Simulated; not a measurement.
## Rb2PtC2 (P-3m1): V_Rb, q = −1

How does the lattice of Rb2PtC2 (P-3m1) respond to V_Rb at charge −1, and which states lie at the filling edge? The model is a cell of 40 host atoms with 1 Rb taken out.

Calculated with an electronic-structure code; plane-wave PAW DFT, PBEsol; relaxation and single points of a defect supercell at fixed charge in a uniform background.

## Step 1: The starting structure

The cell holds 39 atoms: 15 Rb, 8 Pt and 16 C. Cell: a = 10.682 Å, b = 10.682 Å, c = 10.394 Å, α = 90.0°, β = 90.0°, γ = 120.0°. It derives from Rb2PtC2 (space group P-3m1). Nearest the centre at fractional (0.333, 0.667, 0.363): C33 at 3.13 Å, C13 at 3.13 Å, C23 at 3.13 Å, Pt37 at 3.40 Å, Pt17 at 3.40 Å, Pt27 at 3.40 Å, C34 at 3.57 Å, C14 at 3.57 Å. The cell carries charge −1.

The host's dielectric constants go in as inputs: (3.53, 3.53, 15.04) for the electrons alone, (6.22, 6.22, 25.74) with the ions, computed on the host (DFPT, PBEsol).

The cell's shortest repeat is 10.4 Å.

## Step 2: Geometry, PBEsol

Random displacements of about 0.05 Å break the site symmetry at the start, so that the relaxation can reach a distorted minimum if there is one. Forces are taken at one point at (¼, ¼, ¼). The cell holds 1 electron more than the neutral one, with a uniform background that keeps it neutral on the whole.

Contents of qm1.relax/input.yaml:

```yaml
crystal:
  lattice:
    - [10.68232646, 6.0e-08, 0.0]
    - [-5.34116328, 9.25116606, 0.0]
    - [0.0, 0.0, 10.39360989]
  atoms:
    - { symbol: Rb, position: [0.16666667, 0.33333333, 0.13749822] }
    - { symbol: Rb, position: [0.33333333, 0.16666667, 0.36250178] }
    - { symbol: Pt, position: [0.0, 0.0, 0.0] }
    - { symbol: C, position: [0.0, 0.0, 0.3112807] }
    - { symbol: C, position: [0.0, 0.0, 0.1887193] }
    - { symbol: Rb, position: [0.16666667, 0.33333333, 0.63749822] }
    - { symbol: Rb, position: [0.33333333, 0.16666667, 0.86250178] }
    - { symbol: Pt, position: [0.0, 0.0, 0.5] }
    - { symbol: C, position: [0.0, 0.0, 0.8112807] }
    - { symbol: C, position: [0.0, 0.0, 0.6887193] }
    - { symbol: Rb, position: [0.16666667, 0.83333333, 0.13749822] }
    - { symbol: Pt, position: [0.0, 0.5, 0.0] }
    - { symbol: C, position: [0.0, 0.5, 0.3112807] }
    - { symbol: C, position: [0.0, 0.5, 0.1887193] }
    - { symbol: Rb, position: [0.16666667, 0.83333333, 0.63749822] }
    - { symbol: Rb, position: [0.33333333, 0.66666667, 0.86250178] }
    - { symbol: Pt, position: [0.0, 0.5, 0.5] }
    - { symbol: C, position: [0.0, 0.5, 0.8112807] }
    - { symbol: C, position: [0.0, 0.5, 0.6887193] }
    - { symbol: Rb, position: [0.66666667, 0.33333333, 0.13749822] }
    - { symbol: Rb, position: [0.83333333, 0.16666667, 0.36250178] }
    - { symbol: Pt, position: [0.5, 0.0, 0.0] }
    - { symbol: C, position: [0.5, 0.0, 0.3112807] }
    - { symbol: C, position: [0.5, 0.0, 0.1887193] }
    - { symbol: Rb, position: [0.66666667, 0.33333333, 0.63749822] }
    - { symbol: Rb, position: [0.83333333, 0.16666667, 0.86250178] }
    - { symbol: Pt, position: [0.5, 0.0, 0.5] }
    - { symbol: C, position: [0.5, 0.0, 0.8112807] }
    - { symbol: C, position: [0.5, 0.0, 0.6887193] }
    - { symbol: Rb, position: [0.66666667, 0.83333333, 0.13749822] }
    - { symbol: Rb, position: [0.83333333, 0.66666667, 0.36250178] }
    - { symbol: Pt, position: [0.5, 0.5, 0.0] }
    - { symbol: C, position: [0.5, 0.5, 0.3112807] }
    - { symbol: C, position: [0.5, 0.5, 0.1887193] }
    - { symbol: Rb, position: [0.66666667, 0.83333333, 0.63749822] }
    - { symbol: Rb, position: [0.83333333, 0.66666667, 0.86250178] }
    - { symbol: Pt, position: [0.5, 0.5, 0.5] }
    - { symbol: C, position: [0.5, 0.5, 0.8112807] }
    - { symbol: C, position: [0.5, 0.5, 0.6887193] }
  host:
    repeats: [2, 2, 2]
    atoms:
      - { symbol: Rb, position: [0.33333333, 0.66666667, 0.27499644] }
      - { symbol: Rb, position: [0.66666667, 0.33333333, 0.72500356] }
      - { symbol: Pt, position: [0.0, 0.0, 0.0] }
      - { symbol: C, position: [0.0, 0.0, 0.6225614] }
      - { symbol: C, position: [0.0, 0.0, 0.3774386] }
total_charge: -1
basis:
  ecutwfc: 420
  xc_grid: 2
hamiltonian:
  xc: pbesol
kpoints:
  mp_grid: { grid: [1, 1, 1], shift: [0.25, 0.25, 0.25] }
scf:
  occupations: { method: fixed }
  max_iter: 60
output:
  forces: true
  charged_corrections:
    epsilon: [3.53, 3.53, 15.04]
    static_epsilon: [6.22, 6.22, 25.74]
    defect_position: [0.333333, 0.666667, 0.35955]
relax:
  f_tol: 0.02
  max_steps: 80
  random_displacement: { amplitude: 0.05, seed: 1309 }
checkpoint:
  write: "../qm1.relax.run"
  compress: false
  write_wavefunctions: true
  write_every: 100000
```

Run with:

```console
dft run input.yaml --threads 4 --pin off --max-ram 6594MiB --backend cpu --events-out ev --progress --plain --runs-dir out
```

Numbers of over 12 decimals in the logs are rounded to 6 here.

Output:

```text
[... repeated set-up lines and file paths are left out, and long positions are rounded to six places ...]
Engine: dft, aarch64-unknown-linux-gnu
Pseudopotentials: kind: paw
Pseudopotential: Rb, paw, valence charge 9, recommended cutoff 420 eV (normal), Rb.paw
Pseudopotential: Pt, paw, valence charge 18, recommended cutoff 420 eV (normal), Pt.paw
Pseudopotential: C, paw, valence charge 4, recommended cutoff 420 eV (normal), C.paw
Functional definition: PBEsol
  exchange = pbesol_x
  correlation = pbesol_c
Crystal: 39 atoms, lattice volume = 1027.138 Å³
Basis set: ecut = 420 eV, 20021 PW (Γ), exchange–correlation on 144×144×144 points (8 copies of the dense FFT grid, shifted against one another)
Bands: 211, of which v1, the nominal top of the filled ones, is band 172 counted from 1 (171 counted from 0)
Symmetry: 1 space group operations
k-points: 1
Non-local potential: Rb, projectors of the file, l = 0: 3, l = 1: 2, l = 2: 2
Non-local potential: Pt, projectors of the file, l = 0: 3, l = 1: 2, l = 2: 2, l = 3: 1
Non-local potential: C, projectors of the file, l = 0: 2, l = 1: 2, l = 2: 1
PAW form: soft (Blöchl's): semilocal exchange-correlation on the pseudo side does not see the compensation charge
PAW frozen core: Rb, regenerated for the run's functional, and the local potential with it (the file was generated under x = pbe(κ = 0.804, μ = 0.219515), c = pbe(β = 0.066725))
PAW frozen core: Pt, regenerated for the run's functional, and the local potential with it (the file was generated under x = pbe(κ = 0.804, μ = 0.219515), c = pbe(β = 0.066725))
PAW frozen core: C, regenerated for the run's functional, and the local potential with it (the file was generated under x = pbe(κ = 0.804, μ = 0.219515), c = pbe(β = 0.066725))
PAW one-centre angular grid: Rb, 110 points (default); XC on 64 Gauss nodes
PAW one-centre angular grid: Pt, 590 points (default); XC on 64 Gauss nodes
PAW one-centre angular grid: C, 110 points (default); XC on 64 Gauss nodes
Initial density: superposition of atomic densities (neutral atoms scaled as one to the charged cell's electrons: chi_scale 0, normalization atom), corrected by the library's trained network
Initial wavefunctions: pseudopotential atomic-orbital guess
Functional: x = pbesol(κ = 0.804, μ = 0.123457), c = pbesol(β = 0.046)
SCF iter   1: F=—  HF=-151265.173322 eV  |F-HF|=—  |Δ(HF+E_count)|=         —  Δρ=1.24e-2  dr2=2.81e0  ethr=1.77e-3  ⟨swp⟩=5.0  Hψ=684  notcnv=0  defer=37
preconditioner: auto → Resta (q_TF=auto, 2.274 Å⁻¹)  ε∞=4.2  [insulator: Δε(μ)=1.839 eV  Ē_g=10.190 eV  n_scr=210 (ndim 8)  ℏωp=18.3 eV  f_vac=0.143  ε∞_Penn≈4.2]
SCF iter   2: F=—  HF=-151264.642340 eV  |F-HF|=—  |Δ(HF+E_count)|=   5.31e-1  Δρ=5.02e-3  dr2=3.58e-1  ethr=8.17e-4  ⟨swp⟩=2.0  Hψ=304  notcnv=0  defer=37
SCF iter   3: F=—  HF=-151264.583797 eV  |F-HF|=—  |Δ(HF+E_count)|=   5.85e-2  Δρ=1.42e-3  dr2=4.36e-2  ethr=1.04e-4  ⟨swp⟩=2.0  Hψ=250  notcnv=0  defer=37
SCF iter   4: F=—  HF=-151264.578833 eV  |F-HF|=—  |Δ(HF+E_count)|=   4.96e-3  Δρ=5.61e-4  dr2=7.02e-3  ethr=1.27e-5  ⟨swp⟩=3.0  Hψ=305  notcnv=0  defer=37
SCF iter   5: F=—  HF=-151264.581111 eV  |F-HF|=—  |Δ(HF+E_count)|=   2.28e-3  Δρ=2.66e-4  dr2=1.87e-3  ethr=2.04e-6  ⟨swp⟩=3.0  Hψ=396  notcnv=0  defer=37
SCF iter   6: F=—  HF=-151264.581221 eV  |F-HF|=—  |Δ(HF+E_count)|=   1.10e-4  Δρ=1.30e-4  dr2=3.48e-4  ethr=5.44e-7  ⟨swp⟩=2.0  Hψ=300  notcnv=0  defer=37
SCF iter   7: F=—  HF=-151264.581408 eV  |F-HF|=—  |Δ(HF+E_count)|=   1.87e-4  Δρ=8.43e-5  dr2=1.61e-4  ethr=1.01e-7  ⟨swp⟩=2.0  Hψ=336  notcnv=0  defer=37
SCF iter   8: F=—  HF=-151264.581428 eV  |F-HF|=—  |Δ(HF+E_count)|=   2.04e-5  Δρ=3.16e-5  dr2=2.16e-5  ethr=4.69e-8  ⟨swp⟩=2.0  Hψ=247  notcnv=0  defer=37
SCF iter   9: F=-151264.581453 eV  HF=-151264.581449 eV  |F-HF|=3.12e-6  |Δ(HF+E_count)|=   2.11e-5  Δρ=1.45e-5  dr2=4.70e-6  ethr=2.91e-9  ⟨swp⟩=4.0  Hψ=621  notcnv=0
SCF 1 converged in 9 iterations: F = -151264.581453 eV  dr2 = 4.70e-6
  greatest PAW one-centre occupation: 1.000 electrons in one spin orbital (limit 2), on the Pt atom at site 31 (counted from 0), in its partial waves of l = 0
relax step   1: F+E_penalty+E_count = -151264.58145256 eV  Δ(F+E_penalty+E_count) = +0.000e0 eV  max|allowed force component| = 4.758e0 eV/Å  Δτ_max = 0.0000 Å  (9 SCF iters, dr2 threshold 1.00e-5 eV, accepted)
[... the SCF cycles and remarks between the steps are left out from here to the last step ...]
relax step   2: F+E_penalty+E_count = -151265.32742077 eV  Δ(F+E_penalty+E_count) = -7.460e-1 eV  max|allowed force component| = 1.356e0 eV/Å  Δτ_max = 0.1903 Å  (7 SCF iters, dr2 threshold 1.00e-4 eV, accepted)
relax step   3: F+E_penalty+E_count = -151265.47737662 eV  Δ(F+E_penalty+E_count) = -1.500e-1 eV  max|allowed force component| = 8.130e-2 eV/Å  Δτ_max = 0.1312 Å  (6 SCF iters, dr2 threshold 1.00e-4 eV, accepted)
relax step   4: F+E_penalty+E_count = -151265.48538562 eV  Δ(F+E_penalty+E_count) = -8.009e-3 eV  max|allowed force component| = 2.851e-2 eV/Å  Δτ_max = 0.0550 Å  (9 SCF iters, dr2 threshold 4.13e-7 eV, accepted)
relax step   5: F+E_penalty+E_count = -151265.48648027 eV  Δ(F+E_penalty+E_count) = -1.095e-3 eV  max|allowed force component| = 2.368e-2 eV/Å  Δτ_max = 0.0237 Å  (9 SCF iters, accepted)
SCF iter   1: F=—  HF=-151265.491204 eV  |F-HF|=—  |Δ(HF+E_count)|=         —  Δρ=1.87e-3  dr2=2.04e-2  ethr=5.70e-5  ⟨swp⟩=5.0  Hψ=469  notcnv=0  defer=37
SCF iter   2: F=—  HF=-151265.486410 eV  |F-HF|=—  |Δ(HF+E_count)|=   4.79e-3  Δρ=9.33e-4  dr2=3.33e-3  ethr=5.93e-6  ⟨swp⟩=2.0  Hψ=357  notcnv=0  defer=37
SCF iter   3: F=—  HF=-151265.485584 eV  |F-HF|=—  |Δ(HF+E_count)|=   8.27e-4  Δρ=3.15e-4  dr2=5.14e-4  ethr=9.67e-7  ⟨swp⟩=2.0  Hψ=339  notcnv=0  defer=35
SCF iter   4: F=—  HF=-151265.485494 eV  |F-HF|=—  |Δ(HF+E_count)|=   8.93e-5  Δρ=3.44e-5  dr2=1.41e-5  ethr=1.49e-7  ⟨swp⟩=2.0  Hψ=340  notcnv=0  defer=35
SCF iter   5: F=—  HF=-151265.486833 eV  |F-HF|=—  |Δ(HF+E_count)|=   1.34e-3  Δρ=2.01e-5  dr2=9.24e-6  ethr=4.09e-9  ⟨swp⟩=2.0  Hψ=248  notcnv=0  defer=35
SCF iter   6: F=—  HF=-151265.486832 eV  |F-HF|=—  |Δ(HF+E_count)|=   1.04e-6  Δρ=6.02e-6  dr2=7.04e-7  ethr=2.69e-9  ⟨swp⟩=2.0  Hψ=247  notcnv=0  defer=35
SCF iter   7: F=—  HF=-151265.486832 eV  |F-HF|=—  |Δ(HF+E_count)|=   1.21e-7  Δρ=2.32e-6  dr2=1.04e-7  ethr=2.91e-11  ⟨swp⟩=5.0  Hψ=683  notcnv=0
SCF iter   8: F=-151265.486832 eV  HF=-151265.486832 eV  |F-HF|=1.78e-8  |Δ(HF+E_count)|=   7.92e-8  Δρ=1.38e-6  dr2=3.90e-8  ethr=2.91e-11  ⟨swp⟩=4.0  Hψ=631  notcnv=0
SCF 6 converged in 8 iterations: F = -151265.486832 eV  dr2 = 3.90e-8
relax step   6: F+E_penalty+E_count = -151265.48683213 eV  Δ(F+E_penalty+E_count) = -3.519e-4 eV  max|allowed force component| = 4.489e-3 eV/Å  Δτ_max = 0.0184 Å  (8 SCF iters, accepted)
NSCF: frozen V_eff on 1 k-points
the band table was solved once a step of the walk had ended and its energy, with any forces and stress, was formed, with the checks that follow a solve (975 applications of the Hamiltonian). They found nothing against the state; [...]
SCF converged after 8 iterations
Free energy (F): -151265.486832 eV
Harris-Foulkes:  -151265.486832 eV  (|F-HF|=1.78e-8)
Internal energy: -151265.486832 eV  (E = F + TS)
E sigma→0 (E₀):  -151265.486832 eV
Fermi energy:    5.445663 eV
--- Per-component energies (eV) ---
  E_band       = -4451.866887
  E_kinetic    = 9415.296787
  E_local      = -36991.435582  (includes V_loc(G=0)·N_el)
  E_nonlocal   = 4688.597109
  E_hartree    = 13430.412547
  E_xc         = -4782.616007
  E_vxc        = -5408.215373  (∫ρ·V_xc dr)
  E_paw        = -114595.917900  (= ΣΔE_a)
  E_vpaw       = -3016.930651  (= ΣTr[D̂ρ^β])
  E_aug_tail   = 0.001735  (compensation charges beyond the density's cutoff)
  E_ewald      = -22434.314039
  E_core_change = 4.488519  (= ΣΔE_core)
  E_smearing   = -0.000000  (= −TS)
  E_closure    = 0.000000  (closes the sum)
  E_deformation_potential = -12.337766  (in the stress; not in F)
  Σ components = -151265.486832   (vs F -151265.486832, Δ=0.00e0)
--- Forces (eV/Å), atoms counted from 1 ---
  atom   1  Rb    -0.00130470     0.00287723     0.00100257
  atom   2  Rb    -0.00020992    -0.00072863     0.00053439
  atom   3  Pt     0.00101133    -0.00067994    -0.00241216
  atom   4  C      0.00010723     0.00026994    -0.00006361
  atom   5  C     -0.00097302     0.00054277     0.00218249
  atom   6  Rb    -0.00048357     0.00108541     0.00077401
  atom   7  Rb    -0.00091643     0.00015686    -0.00004291
  atom   8  Pt     0.00000122    -0.00018183    -0.00233650
  atom   9  C      0.00069958     0.00001180     0.00189418
  atom  10  C     -0.00034452     0.00036611     0.00194818
  atom  11  Rb     0.00170993    -0.00127209     0.00119057
  atom  12  Pt    -0.00089043     0.00025885     0.00415092
  atom  13  C     -0.00076048     0.00039317    -0.00211833
  atom  14  C      0.00031945    -0.00033361    -0.00188074
  atom  15  Rb     0.00128620    -0.00069025     0.00032640
  atom  16  Rb    -0.00043184    -0.00018333    -0.00040886
  atom  17  Pt    -0.00025240    -0.00078508     0.00448748
  atom  18  C      0.00019211    -0.00040889    -0.00274262
  atom  19  C     -0.00012963     0.00033603    -0.00175426
  atom  20  Rb     0.00110920     0.00016134    -0.00246583
  atom  21  Rb     0.00001817    -0.00015505    -0.00014696
  atom  22  Pt    -0.00034579     0.00108270     0.00281170
  atom  23  C     -0.00014361     0.00070812    -0.00060300
  atom  24  C      0.00047107    -0.00020978    -0.00215969
  atom  25  Rb     0.00044082     0.00004327    -0.00253354
  atom  26  Rb     0.00088421    -0.00078358    -0.00085857
  atom  27  Pt     0.00015929     0.00036834     0.00253682
  atom  28  C      0.00031496    -0.00036146    -0.00172008
  atom  29  C     -0.00055429    -0.00032504    -0.00172668
  atom  30  Rb    -0.00343228    -0.00039405     0.00128910
  atom  31  Rb     0.00016301     0.00050031     0.00029416
  atom  32  Pt     0.00216941    -0.00107041     0.00089805
  atom  33  C      0.00053665     0.00004626     0.00052687
  atom  34  C      0.00113996    -0.00020186    -0.00191711
  atom  35  Rb    -0.00120116    -0.00049284     0.00126644
  atom  36  Rb    -0.00139079     0.00019176    -0.00018871
  atom  37  Pt     0.00098018     0.00006611     0.00050403
  atom  38  C     -0.00002213    -0.00004354     0.00013070
  atom  39  C      0.00007350    -0.00017093    -0.00074224
  max |Σ_I F_I| component: 7.34e-5 eV/Å
--- Charged-cell corrections in eV (Makov–Payne, q = -1.000 e, ε = [6.220, 6.220, 25.740]) ---
  F (periodic)     = -151265.486832  (uncorrected; the corrections below are reported, never added to it)
  E_corr1          = +0.171826  (monopole, q²α_M/2ε̄L, of the cell on which ε is isotropic)
  F Makov-Payne    = -151265.315006  (F + E_corr1; no measured alignment; for a localised charge, not one spread in a band: unchecked)
  no potential alignment in this run, which stands beside a crystal: run the host's input off dft write-host-input, and read the two finished runs by dft place-levels (neither reads a slab, a wire or a sheet, whose cell leaves a vacuum)
--- Band table (eV) ---
  k-point 0: bands = ["-91.4838", "-91.4168", "-91.4154", "-91.4099", [... 203 left out ...] "11.0993", "11.1170", "11.1569", "11.1682"]
--- Relaxed structure (6 steps of the walk, 6 accepted, 0 SCFs on fresh bases) ---
  F+E_penalty+E_count = -151265.48683213 eV   max|allowed force component| = 4.489e-3 eV/Å
  atoms:
    - { symbol: Rb, position: [0.178281, 0.356824, 0.164509] }
    - { symbol: Rb, position: [0.334001, 0.167297, 0.358970] }
    - { symbol: Pt, position: [-5.498799424083836e-5, -6.427850626279254e-5, 0.018604] }
    - { symbol: C, position: [0.000113, 8.953478904434806e-5, 0.329527] }
    - { symbol: C, position: [6.203414205713316e-5, 5.707394189280442e-5, 0.206460] }
    - { symbol: Rb, position: [0.172615, 0.346084, 0.623200] }
    - { symbol: Rb, position: [0.326937, 0.163507, 0.863325] }
    - { symbol: Pt, position: [6.380912507171274e-5, 5.1960615476260544e-5, 0.517824] }
    - { symbol: C, position: [1.1761337076704607e-5, -6.549306871961238e-5, 0.829747] }
    - { symbol: C, position: [3.6338458593602536e-5, -1.7160001717114398e-5, 0.706674] }
    - { symbol: Rb, position: [0.178608, 0.821394, 0.165429] }
    - { symbol: Pt, position: [-0.003435, 0.498337, -0.007931] }
    - { symbol: C, position: [-0.008752, 0.495749, 0.303318] }
    - { symbol: C, position: [-0.009196, 0.495448, 0.180542] }
    - { symbol: Rb, position: [0.172950, 0.827498, 0.623746] }
    - { symbol: Rb, position: [0.333489, 0.666562, 0.864567] }
    - { symbol: Pt, position: [-0.006917, 0.496804, 0.491585] }
    - { symbol: C, position: [-0.000538, 0.499844, 0.803321] }
    - { symbol: C, position: [-0.002545, 0.498948, 0.680353] }
    - { symbol: Rb, position: [0.666466, 0.333538, 0.135184] }
    - { symbol: Rb, position: [0.833317, 0.166967, 0.358806] }
    - { symbol: Pt, position: [0.501749, 0.003434, -0.008008] }
    - { symbol: C, position: [0.504375, 0.008762, 0.303223] }
    - { symbol: C, position: [0.504507, 0.009097, 0.180434] }
    - { symbol: Rb, position: [0.666784, 0.333486, 0.641200] }
    - { symbol: Rb, position: [0.836796, 0.163436, 0.863378] }
    - { symbol: Pt, position: [0.503721, 0.007193, 0.491489] }
    - { symbol: C, position: [0.500505, 0.000780, 0.803241] }
    - { symbol: C, position: [0.501581, 0.002870, 0.680271] }
    - { symbol: Rb, position: [0.643377, 0.821924, 0.164316] }
    - { symbol: Rb, position: [0.832789, 0.666128, 0.358824] }
    - { symbol: Pt, position: [0.501480, 0.498526, -0.005307] }
    - { symbol: C, position: [0.504112, 0.496106, 0.305947] }
    - { symbol: C, position: [0.504313, 0.495907, 0.183173] }
    - { symbol: Rb, position: [0.653964, 0.827256, 0.623120] }
    - { symbol: Rb, position: [0.836489, 0.673032, 0.863273] }
    - { symbol: Pt, position: [0.503342, 0.496577, 0.494237] }
    - { symbol: C, position: [0.500131, 0.499619, 0.805939] }
    - { symbol: C, position: [0.501119, 0.498533, 0.682975] }
```

The job ended after 55 s (4 threads of Arm Neoverse V2, shared host; peak memory 1.5 GiB).

Step by step:

```
step  energy less that of the first step (eV)  largest force component (eV/Å)
   1                                   0.0000                          4.7577
   2                                  -0.7460                          1.3556
   3                                  -0.8959                          0.0813
   4                                  -0.9039                          0.0285
   5                                  -0.9050                          0.0237
   6                                  -0.9054                          0.0045
```

The atoms that moved most (Å, from the sites as typed, ahead of the random displacement, the mean shift of all atoms taken out):

```
atom      dx      dy      dz  length
Rb11   0.192  -0.111   0.287   0.363
 Rb1  -0.001   0.216   0.278   0.352
Rb30  -0.187  -0.107   0.276   0.350
Rb35  -0.103  -0.057  -0.153   0.193
 Rb6  -0.004   0.117  -0.152   0.192
 Pt3   0.000  -0.002   0.190   0.190
  C9   0.001  -0.002   0.189   0.189
  C4   0.001   0.000   0.186   0.186
```

The relaxed structure:

```xyz
39
Lattice="10.6823 0.0000 0.0000 -5.3412 9.2512 0.0000 0.0000 0.0000 10.3936" Properties=species:S:1:pos:R:3 pbc="T T T"
Rb   -0.0014    3.3010    1.7098
Rb    2.6743    1.5477    3.7310
Pt   -0.0002   -0.0006    0.1934
C     0.0007    0.0008    3.4250
C     0.0004    0.0005    2.1459
Rb   -0.0046    3.2017    6.4773
Rb    2.6191    1.5126    8.9731
Pt    0.0004    0.0005    5.3821
C     0.0005   -0.0006    8.6241
C     0.0005   -0.0002    7.3449
Rb   -2.4793    7.5989    1.7194
Pt   -2.6984    4.6102   -0.0824
C    -2.7414    4.5863    3.1526
C    -2.7445    4.5835    1.8765
Rb   -2.5723    7.6553    6.4830
Rb    0.0022    6.1665    8.9860
Pt   -2.7274    4.5960    5.1093
C    -2.6755    4.6241    8.3494
C    -2.6921    4.6159    7.0713
Rb    5.3379    3.0856    1.4051
Rb    8.0100    1.5446    3.7293
Pt    5.3415    0.0318   -0.0832
C     5.3411    0.0811    3.1516
C     5.3407    0.0842    1.8754
Rb    5.3416    3.0851    6.6644
Rb    8.0660    1.5120    8.9736
Pt    5.3425    0.0665    5.1083
C     5.3424    0.0072    8.3486
C     5.3427    0.0266    7.0705
Rb    2.4827    7.6038    1.7078
Rb    5.3382    6.1625    3.7295
Pt    2.6943    4.6119   -0.0552
C     2.7353    4.5896    3.1799
C     2.7385    4.5877    1.9038
Rb    2.5673    7.6531    6.4765
Rb    5.3409    6.2263    8.9725
Pt    2.7246    4.5939    5.1369
C     2.6740    4.6221    8.3766
C     2.6904    4.6120    7.0986
```

The largest force component ends at 0.0045 eV/Å, within the tolerance of 0.02 eV/Å. The energy fell by 0.91 eV, counted from the randomly displaced start.

The atoms nearest to the centre after the run:

```
atom  distance (Å)
 C33         3.212
 C13         3.224
 C23         3.224
Pt17         3.422
Pt27         3.424
Pt37         3.431
Rb11         3.520
 Rb1         3.529
Rb30         3.531
```

(Part 1 of 2 ends here.)

[Logs are printed without paths, hosts, clocks, repeated set-up lines and the standing remarks that a program may print on its own settings, such as how far it seeks lower states.]

[Hosts, paths, dates, database ids (printed as entryN), source tags and the programs' standing remarks are cut or masked in the printed files.]

[A defect's name tells the site on which it was built; relaxed atoms can leave that site.]

[For some hosts the program warned that the k-mesh of the response run may be too coarse for force constants and the static dielectric constant; such warnings are not shown here.]
